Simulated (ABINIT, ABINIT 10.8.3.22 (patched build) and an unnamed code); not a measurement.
## Do two plane-wave codes agree on InP (F-43m)?

Aim: repeat a many-body step on InP (F-43m) in a second program.

Main program and level: ABINIT 10.8.3.22 (patched build) and the unnamed code; PBE and many-body steps on it, plane waves.

The database entry behind the starting cell differs from later determinations by our own check (0.1 to 0.3 % short, probably kX units), so it need not match the best structure at ambient conditions.

### 1. Set-up

Symmetry: F-43m, No. 216, cubic system. Conventional cell: a = 5.861 Å, b = 5.861 Å, c = 5.861 Å, α = 90.00°, β = 90.00°, γ = 90.00°. In has 4 P at 2.54 Å nearest. Nearest to P lie 4 In at 2.54 Å. Farther neighbours are not listed.

The cell and positions come from the Crystallography Open Database and are kept as given unless a step says otherwise.

### 2. Empty states on the mesh, 4×4×4 mesh, 98 bands

This step: ABINIT 10.8.3.22 (patched build); DFT, PBE, plane waves, norm-conserving pseudopotentials.

The sums over transitions need many empty states on a uniform mesh; this step solves for them.

run.abi

```
acell 3*1.0 Angstrom
rprim 
  -0.000000000000 2.930500000000 2.930500000000
  2.930500000000 -0.000000000000 2.930500000000
  2.930500000000 2.930500000000 -0.000000000000
ntypat 2
znucl 49 15
natom 2
typat 1 2
xred 
  0.000000000000 0.000000000000 0.000000000000
  0.250000000000 0.250000000000 0.250000000000
pp_dirpath "pseudos"
pseudos "In.upf, P.upf"
ecut 31
ngkpt 4 4 4
nshiftk 1
shiftk 0 0 0
kptopt 1
chksymbreak 0
iscf -2
irdden 1
istwfk *1
nband 98
nbdbuf 8
tolwfr 1e-09
nstep 60
prtvol 0
indata_prefix "in"
outdata_prefix "out"
tmpdata_prefix "tmp"
```

On the command line:

```bash
> abinit run.abi > log
```

Numbers of over 12 decimals in the logs are rounded to 6 here.

Log:

```text
.Version 10.8.3.22 of ABINIT. v10.8.2 released Aug 2026.

 Symmetries : space group F-4 3 m (#216); Bravais cF (face-center cubic)
[... echo of the input left out ...]
== DATASET  1 ==================================================================
-   mpi_nproc: 1, omp_nthreads: -1 (-1 if OMP is not activated)

--- !DatasetInfo
iteration_state: {dtset: 1, }
dimensions: {natom: 2, nkpt: 8, mband: 98, nsppol: 1, nspinor: 1, nspden: 1, mpw: 2826, }
cutoff_energies: {ecut:  31.0, pawecutdg:  -1.0, }
[...]
2.73536    2.73536    2.74328    2.75533    2.75533    2.75533    2.81355    2.81355
   2.83581    2.83581    2.83581    2.98832    2.98898    2.98964    2.99969    3.00005
   3.00195    3.00427
 prteigrs : prtvol=0 or 1, do not print more k-points.

== END DATASET(S) ==============================================================
================================================================================

 -outvars: echo values of variables after computation  --------
            nband          98
             nkpt           8
          spgroup         216
 [... the other variables as echoed above ...]

 Calculation completed.
```

Numbers from this step:

```yaml
gap: 0.7094 eV
k_of_the_valence_top: 0, 0, 0
k_of_the_conduction_bottom: 0, 0, 0
least_direct_gap: 0.7094 eV
k_points_computed: 8
lowest_point_of_the_top_converged_band_above_the_valence_top: 68.9618 eV
```

On this mesh the gap is 0.709 eV.

The density comes from a self-consistent run that is not shown.

### 3. Screening, 4×4×4 mesh, 42 bands, screening to 114.3 eV

The RPA dielectric matrix is built and inverted for each q.

This step: RPA screening on PBE, plane waves, norm-conserving pseudopotentials.

run.abi, as its differences from that of step 2:

```diff
@@ -20,10 +20,11 @@
 chksymbreak 0
-iscf -2
-irdden 1
 istwfk *1
-nband 98
-nbdbuf 8
-tolwfr 1e-09
-nstep 60
-prtvol 0
+occopt 1
+irdwfk 1
+optdriver 3
+nband 42
+ecuteps 4.2
+inclvkb 2
+awtr 1
+symchi 1
 indata_prefix "in"
```

On the command line:

```bash
> abinit run.abi > log
```

Log:

```text
.Version 10.8.3.22 of ABINIT. v10.8.2 released Aug 2026.

 Symmetries : space group F-4 3 m (#216); Bravais cF (face-center cubic)
[... echo of the input left out ...]
== DATASET  1 ==================================================================
-   mpi_nproc: 1, omp_nthreads: -1 (-1 if OMP is not activated)

--- !DatasetInfo
iteration_state: {dtset: 1, }
dimensions: {natom: 2, nkpt: 8, mband: 42, nsppol: 1, nspinor: 1, nspden: 1, mpw: 2826, }
cutoff_energies: {ecut:  31.0, pawecutdg:  -1.0, }
electrons: {nelect:   1.80000000E+01, charge:   0.00000000E+00, occopt:   1.00000000E+00, tsmear:   1.00000000E-02, }

 SCREENING: Calculation of the susceptibility and dielectric matrices

 Based on a program developped by R.W. Godby, V. Olevano, G. Onida, and L. Reining.
 Incorporated in ABINIT by V. Olevano, G.-M. Rignanese, and M. Torrent.
.Using double precision arithmetic ; gwpc =  8

[... cell and pseudopotentials left out ...]
--------------------------------------------------------------------------------

 ==== K-mesh for the wavefunctions ====
 Number of points in the irreducible wedge :     8
[... list of points left out ...]
 Together with 24 symmetry operations and time-reversal symmetry
 yields    64 points in the full Brillouin Zone.

 ==== Q-mesh for the screening function ====
 Number of points in the irreducible wedge :     8
[... list of points left out ...]
 Together with 24 symmetry operations and time-reversal symmetry
 yields    64 points in the full Brillouin Zone.

 setmesh: FFT mesh size selected  =    27x   27x   27
          total number of points  =        19683

 vcoul_init : cutoff-mode = AUXILIARY_FUNCTION
 q-points for optical limit:   1
     1)      0.000010    0.000020    0.000030

- screening: taking advantage of time-reversal symmetry
- Maximum band index for partially occupied states nbvw = 9
- Remaining bands to be divided among processors   nbcw = 33
- Number of bands treated by each node ~33

 Number of electrons calculated from density =   18.0000; Expected =   18.0000
 average of density, n =  0.052993
 r_s =    1.6516
 omega_plasma =   22.2058 [eV]

 calculating chi0 at frequencies [eV] :
  1    0.000000E+00    0.000000E+00
  2    0.000000E+00    2.220578E+01

--------------------------------------------------------------------------------
  q-point number  1        q = ( 0.000000, 0.000000, 0.000000) [r.l.u.]
--------------------------------------------------------------------------------
[... chi0 elements left out ...]
 For q-point:  0.000010 0.000020 0.000030
  dielectric constant =  42.9793
  dielectric constant without local fields =  45.5240

  Average fulfillment of the sum rule on Im[epsilon] for q-point    1 :     46.16  [%]
[... wings left out ...]
  q-point number  2        q = ( 0.250000, 0.000000, 0.000000) [r.l.u.]
--------------------------------------------------------------------------------
[... chi0 elements left out ...]
  Average fulfillment of the sum rule on Im[epsilon] for q-point    2 :     67.30  [%]

 [... 6 further q-points ...]
```

Numbers from this step:

```yaml
eps_infinity_with_local_fields_on_this_mesh_along_the_program_s_q_direction: 42.98
the_same_without_local_fields: 45.52
plasma_frequency: 22.21 eV
plane_waves_in_the_screening_matrix: 137
```

Local fields lower ε∞ by 6 %. On a Γ-centred mesh this coarse the value itself is usually too large, while a short band sum pulls it down.

### 4. ABINIT, norm-conserving, Godby-Needs plasmon pole

The self-energy is evaluated for the states that the input lists, and the levels follow from it, in one-shot runs by the linearised quasiparticle equation.

This step: G0W0 on PBE, plane waves, norm-conserving pseudopotentials.

run.abi, as its differences from that of step 3:

```diff
@@ -23,8 +23,15 @@
 irdwfk 1
-optdriver 3
+optdriver 4
 nband 42
+gwcalctyp 0
+ecutsigx 31
+symsigma 1
+nkptgw 1
+kptgw 
+  0.0000000000 0.0000000000 0.0000000000
+bdgw 
+  7 13
 ecuteps 4.2
-inclvkb 2
-awtr 1
-symchi 1
+irdscr 1
+ppmodel 1
 indata_prefix "in"
```

On the command line:

```bash
> abinit run.abi > log
```

Log:

```text
.Version 10.8.3.22 of ABINIT. v10.8.2 released Aug 2026.

 Symmetries : space group F-4 3 m (#216); Bravais cF (face-center cubic)
[... echo of the input left out ...]
== DATASET  1 ==================================================================
-   mpi_nproc: 1, omp_nthreads: -1 (-1 if OMP is not activated)

--- !DatasetInfo
iteration_state: {dtset: 1, }
dimensions: {natom: 2, nkpt: 8, mband: 42, nsppol: 1, nspinor: 1, nspden: 1, mpw: 2826, }
cutoff_energies: {ecut:  31.0, pawecutdg:  -1.0, }
electrons: {nelect:   1.80000000E+01, charge:   0.00000000E+00, occopt:   1.00000000E+00, tsmear:   1.00000000E-02, }

 SIGMA: Calculation of the GW corrections

 Based on a program developped by R.W. Godby, V. Olevano, G. Onida, and L. Reining.
 Incorporated in ABINIT by V. Olevano, G.-M. Rignanese, and M. Torrent.
.Using double precision arithmetic ; gwpc =  8

[... cell and pseudopotentials left out ...]
--------------------------------------------------------------------------------

 ==== K-mesh for the wavefunctions ====
 Number of points in the irreducible wedge :     8
[... list of points left out ...]
 Together with 24 symmetry operations and time-reversal symmetry
 yields    64 points in the full Brillouin Zone.

 ==== Q-mesh for screening function ====
 Number of points in the irreducible wedge :     8
[... list of points left out ...]
 Together with 24 symmetry operations and time-reversal symmetry
 yields    64 points in the full Brillouin Zone.

 vcoul_init : cutoff-mode = AUXILIARY_FUNCTION
 q-points for optical limit:   1
     1)      0.000010    0.000020    0.000030
 setmesh: FFT mesh size selected  =    40x   40x   40
          total number of points  =        64000

 Number of electrons calculated from density =   18.0000; Expected =   18.0000
 average of density, n =  0.052993
 r_s =    1.6516
 omega_plasma =   22.2058 [eV]

 === KS Band Gaps ===
  >>>> For spin  1
   Minimum direct gap =   0.7094 [eV], located at k-point      :   0.0000  0.0000  0.0000
   Fundamental gap    =   0.7094 [eV], Top of valence bands at :   0.0000  0.0000  0.0000
                                       Bottom of conduction at :   0.0000  0.0000  0.0000
 SIGMA fundamental parameters:
 PLASMON POLE MODEL  1
 number of plane-waves for SigmaX                 2741
 number of plane-waves for SigmaC and W            137
 number of plane-waves for wavefunctions          2741
 number of bands                                    42
 number of independent spin polarizations            1
 number of spinorial components                      1
 number of k-points in IBZ                           8
 number of q-points in IBZ                           8
 number of symmetry operations                      24
 number of k-points in BZ                           64
 number of q-points in BZ                           64
 number of frequencies for dSigma/dE                 9
 frequency step for dSigma/dE [eV]                0.25
 number of omega for Sigma on real axis              0
 max omega for Sigma on real axis  [eV]           0.00
 zcut for avoiding poles [eV]                     0.10

 EPSILON^-1 parameters (SCR file):
 dimension of the eps^-1 matrix on file            137
 dimension of the eps^-1 matrix used               137
 number of plane-waves for wavefunctions          2741
 number of bands                                    42
 number of q-points in IBZ                           8
 number of frequencies                               2
 number of real frequencies                          1
 number of imag frequencies                          1

 matrix elements of self-energy operator (all in [eV])

 Perturbative Calculation

--- !SelfEnergy_ee
iteration_state: {dtset: 1, }
kpoint     : [   0.000,    0.000,    0.000, ]
spin       : 1
KS_gap     :    0.709
QP_gap     :    1.021
Delta_QP_KS:    0.312
data: !SigmaeeData |
     Band     E0 <VxcDFT>   SigX SigC(E0)      Z dSigC/dE  Sig(E)    E-E0       E
        7   4.474 -12.528 -14.199   1.736   0.773  -0.293 -12.478   0.050   4.524
        8   4.474 -12.528 -14.199   1.736   0.773  -0.293 -12.478   0.050   4.524
        9   4.474 -12.528 -14.199   1.736   0.773  -0.293 -12.478   0.050   4.524
       10   5.183 -11.291  -7.493  -3.337   0.787  -0.271 -10.929   0.362   5.545
       11   8.562 -10.216  -6.368  -3.571   0.792  -0.263  -9.996   0.219   8.781
       12   8.562 -10.216  -6.368  -3.571   0.792  -0.263  -9.996   0.219   8.781
       13   8.562 -10.216  -6.368  -3.571   0.792  -0.263  -9.996   0.219   8.781

== END DATASET(S) ==============================================================
================================================================================

 -outvars: echo values of variables after computation  --------
           etotal      0.0000000000E+00
            nband          42
             nkpt           8
          spgroup         216
 [... the other variables as echoed above ...]

 Calculation completed.
```

This step gave:

* G0W0 gap on the points computed: 1.021 eV
* starting gap on the mesh: 0.7094 eV
* k of the valence top: 0, 0, 0
* k of the conduction bottom: 0, 0, 0
* Z at the valence top: 0.773
* Z at the conduction bottom: 0.787
* least direct G0W0 gap on the computed points: 1.021 eV

The gap on the mesh goes from 0.71 eV to 1.02 eV, a correction of +0.31 eV.

### 5. The unnamed code, norm-conserving, Godby-Needs plasmon pole

This step: unnamed code; G0W0 on PBE, plane waves, norm-conserving pseudopotentials.

G0W0 replaces the xc potential by the self-energy, built once from these orbitals. Only a window of levels is corrected, while the sums run over the empty bands that the input names.

input.yaml

```yaml
crystal:
  lattice:
    - [0.0, 2.9305, 2.9305]
    - [2.9305, 0.0, 2.9305]
    - [2.9305, 2.9305, 0.0]
  atoms:
    - { symbol: In, position: [0.0, 0.0, 0.0] }
    - { symbol: P, position: [0.25, 0.25, 0.25] }
kpoints:
  mp_grid: { grid: [4, 4, 4] }
hamiltonian:
  xc: pbe
  pseudopotentials: { kind: nc, accuracy: standard }
scf:
  occupations: { method: fixed }
gw:
  n_empty_bands: 33
  ecut_chi: 114.29
  qp_bands: [v2, c2]
  qp_kpoints: [[0.0, 0.0, 0.0]]
  screening: { model: godby_needs }
  pair_densities: pseudo
  plasmon_pole_fit_frequency: 22.2058
basis:
  ecutwfc: 843.55
```

On the command line:

```bash
> dft run input.yaml --threads 1 --pin off --max-ram 1382MiB --backend cpu --events-out ev --progress --plain --runs-dir out
```

Log:

```text
Warning: basis.ecutwfc = 843.55 eV is below the records' recommended 952.398519 eV, and the density's cutoff is lower with it unless basis.ecutrho_ratio is high enough to keep the records' density cutoff: compare with a run at a higher cutoff
Engine: dft, aarch64-unknown-linux-gnu
Pseudopotentials: kind: nc
Pseudopotential: In, nc, valence charge 13, recommended cutoff 952.398519 eV (normal), In.nc.paw (PseudoDojo's, or run here from an input of PseudoDojo's; its table is named by hamiltonian.pseudopotentials.accuracy)
Pseudopotential: P, nc, valence charge 5, recommended cutoff 598.650497 eV (normal), P.nc.paw (PseudoDojo's, or run here from an input of PseudoDojo's; its table is named by hamiltonian.pseudopotentials.accuracy)
Functional definition: PBE
  parameter kappa = 0.804
  parameter beta = 0.066725
  exchange = pbe_x(kappa = kappa, mu = beta*pi^2/3)
  correlation = pbe_c(beta = beta)
Crystal: 2 atoms, lattice volume = 50.333 Å³
Basis set: ecut = 843.55 eV, 2741 PW (Γ)
Bands: 13, of which v1, the nominal top of the filled ones, is band 9 counted from 1 (8 counted from 0)
Symmetry: 24 space group operations
Space group: F-43m (ITA 216), of the structure as read, at distance tolerance 3.7e-5 Å
k-points: 8 of 64 (time reversal used)
Non-local potential: In, projectors of the file, l = 0: 2, l = 1: 2, l = 2: 2
Non-local potential: P, projectors of the file, l = 0: 2, l = 1: 2, l = 2: 2
Initial density: superposition of atomic densities (chi_scale 0.1, normalization cell, long waves kept (reshape's long-wave potential 0.00 eV rms))
Initial wavefunctions: pseudopotential atomic-orbital guess
Functional: x = pbe(κ = 0.804, μ = 0.219515), c = pbe(β = 0.066725)
SCF iter   1: F=—  HF=-1997.273895 eV  |F-HF|=—  |Δ(HF+E_count)|=         —  Δρ=3.47e-2  dr2=9.66e-1  ethr=3.10e-3  ⟨swp⟩=5.4  Hψ=569  notcnv=0  defer=12
preconditioner: auto → none  [insulator: Δε(μ)=0.990 eV  Ē_g=14.469 eV  n_scr=14 (ndim 8)  ℏωp=22.2 eV  f_vac=0.000  ε∞_Penn≈3.4]
SCF iter   2: F=—  HF=-1997.029693 eV  |F-HF|=—  |Δ(HF+E_count)|=   2.44e-1  Δρ=1.49e-2  dr2=8.20e-2  ethr=3.10e-3  ⟨swp⟩=3.2  Hψ=236  notcnv=0  defer=12
SCF iter   3: F=—  HF=-1997.023561 eV  |F-HF|=—  |Δ(HF+E_count)|=   6.13e-3  Δρ=6.41e-3  dr2=1.45e-2  ethr=4.56e-4  ⟨swp⟩=2.5  Hψ=148  notcnv=0  defer=12
SCF iter   4: F=—  HF=-1997.024697 eV  |F-HF|=—  |Δ(HF+E_count)|=   1.14e-3  Δρ=4.24e-4  dr2=5.05e-5  ethr=8.04e-5  ⟨swp⟩=2.9  Hψ=154  notcnv=0  defer=12
SCF iter   5: F=—  HF=-1997.024800 eV  |F-HF|=—  |Δ(HF+E_count)|=   1.03e-4  Δρ=1.16e-4  dr2=3.42e-6  ethr=2.80e-7  ⟨swp⟩=3.1  Hψ=232  notcnv=0  defer=12
SCF iter   6: F=—  HF=-1997.024805 eV  |F-HF|=—  |Δ(HF+E_count)|=   5.04e-6  Δρ=6.37e-5  dr2=1.04e-6  ethr=1.90e-8  ⟨swp⟩=2.4  Hψ=186  notcnv=0  defer=13
SCF iter   7: F=-1997.024805 eV  HF=-1997.024805 eV  |F-HF|=3.44e-8  |Δ(HF+E_count)|=   3.96e-7  Δρ=1.57e-5  dr2=5.96e-8  ethr=5.56e-10  ⟨swp⟩=8.9  Hψ=708  notcnv=0
SCF 1 converged in 7 iterations: F = -1997.024805 eV  dr2 = 5.96e-8
NSCF: frozen V_eff on 8 k-points
G₀W₀ screening: q 1/8
[... further progress lines ...]
NSCF: frozen V_eff on 1 k-points
SCF converged after 7 iterations
Free energy (F): -1997.024805 eV
Harris-Foulkes:  -1997.024805 eV  (|F-HF|=3.44e-8)
Internal energy: -1997.024805 eV  (E = F + TS)
E sigma→0 (E₀):  -1997.024805 eV
Fermi energy:    7.186441 eV
--- Per-component energies (eV) ---
  E_band       = -49.678141
  E_kinetic    = 1209.255371
  E_local      = -1508.815919  (includes V_loc(G=0)·N_el)
  E_nonlocal   = -376.135770
  E_hartree    = 501.289112
  E_xc         = -601.909313
  E_vxc        = -376.565638  (∫ρ·V_xc dr)
  E_ewald      = -1220.708286
  E_smearing   = -0.000000  (= −TS)
  E_closure    = -0.000000  (closes the sum)
  Σ components = -1997.024805   (vs F -1997.024805, Δ=0.00e0)
--- Band table (eV; the first three rows and the last of 8) ---
  k-point 0: bands = [... 5 lower, -4.3367, 7.1864, 7.1864, 7.1864, 7.8845, 11.2480, 11.2480, 11.2480]
  k-point 1: bands = [... 5 lower, -3.6622, 3.7299, 6.6262, 6.6262, 8.9642, 11.9500, 11.9500, 12.5114]
  k-point 2: bands = [... 5 lower, -2.6148, 1.4345, 6.2110, 6.2110, 8.6659, 11.9661, 11.9661, 14.2975]
  k-point 7: bands = [... 5 lower, -1.8795, 1.5619, 4.2217, 4.2622, 11.4682, 11.5574, 12.7339, 13.3836]
--- G₀W₀: ω_p = 22.2058 eV, 64 q-points, 33 empty bands' worth ---
  eigenvalues of the whole cell's RPA ε∞ on this k-mesh (on a slab, of 1 + 4πα/V) = 44.6278, 44.6278, 44.6278; static W/v taken at q = 0 is 0.022408
  GN-PPA: 175836/1231315 pairs with Re ω̃² < 0 across q-mesh
  bands read: the sum over 42 bands ends inside a degenerate multiplet in 2 slots, whose members it reads at an even weight; the widest, k=2: bands 42 to 43 (counted from 1) at 1/2 each
    ik  band        ε_KS         Σx   Σc(E_QP)       V_xc       Z   E_QP_lin       E_QP  E_QP is
     0     8      7.1864   -14.2928     1.7980   -12.5165  0.7685     7.2081     7.2081  root
     0     9      7.1864   -14.2928     1.7980   -12.5165  0.7685     7.2081     7.2081  root
     0    10      7.8845    -7.5025    -3.5031   -11.3001  0.7853     8.1795     8.1790  root
     0    11     11.2480    -6.3762    -3.6488   -10.2187  0.7893    11.4420    11.4416  root
```

Elapsed: 8.9 s, on 1 thread; peak memory 0.3 GiB.

In the SCF lines HF is the Harris–Foulkes energy and dr2 the Hartree energy of the density residual, in eV; the loop may stop once dr2 is under the threshold and the program's other checks hold. Hψ counts applications of the Hamiltonian.

Numbers from this step:

```
G0W0 gap on the points computed : 0.9708 eV
starting gap on the mesh        : 0.6980 eV
Z at the valence top            : 0.7685
Z at the conduction bottom      : 0.7853
k of the valence top            : 0, 0, 0
k of the conduction bottom      : 0, 0, 0
gap by the linearised equation  : 0.9714 eV
```

Against G0W0 in ABINIT (4×4×4 mesh, 42 bands, screening to 114.3 eV, Godby-Needs plasmon pole), the gap moves by −0.050 eV.

(Part 1 of 2 ends here.)

[Paths, hosts, dates, memory and timing lines, banners, echoed tables and standing remarks are left out of the program output.]

[Logs are printed without paths, hosts, clocks, repeated set-up lines and the standing remarks that a program may print on its own settings, such as how far it seeks lower states.]

[Runs of the session that timed out or met a known fault of the program may be left out.]

[Hosts, paths, dates, database ids (printed as entryN), source tags and the programs' standing remarks are cut or masked in the printed files.]

[G0W0 gaps are taken among the corrected bands and points alone; a level outside them can change the order at an edge.]

[Where the unnamed code stands beside ABINIT at settings called matched, ABINIT's density can come from a denser mesh and the files from another edition; pairs whose starting gaps differed by over 0.03 eV were left out, so agreement reads better than it is.]
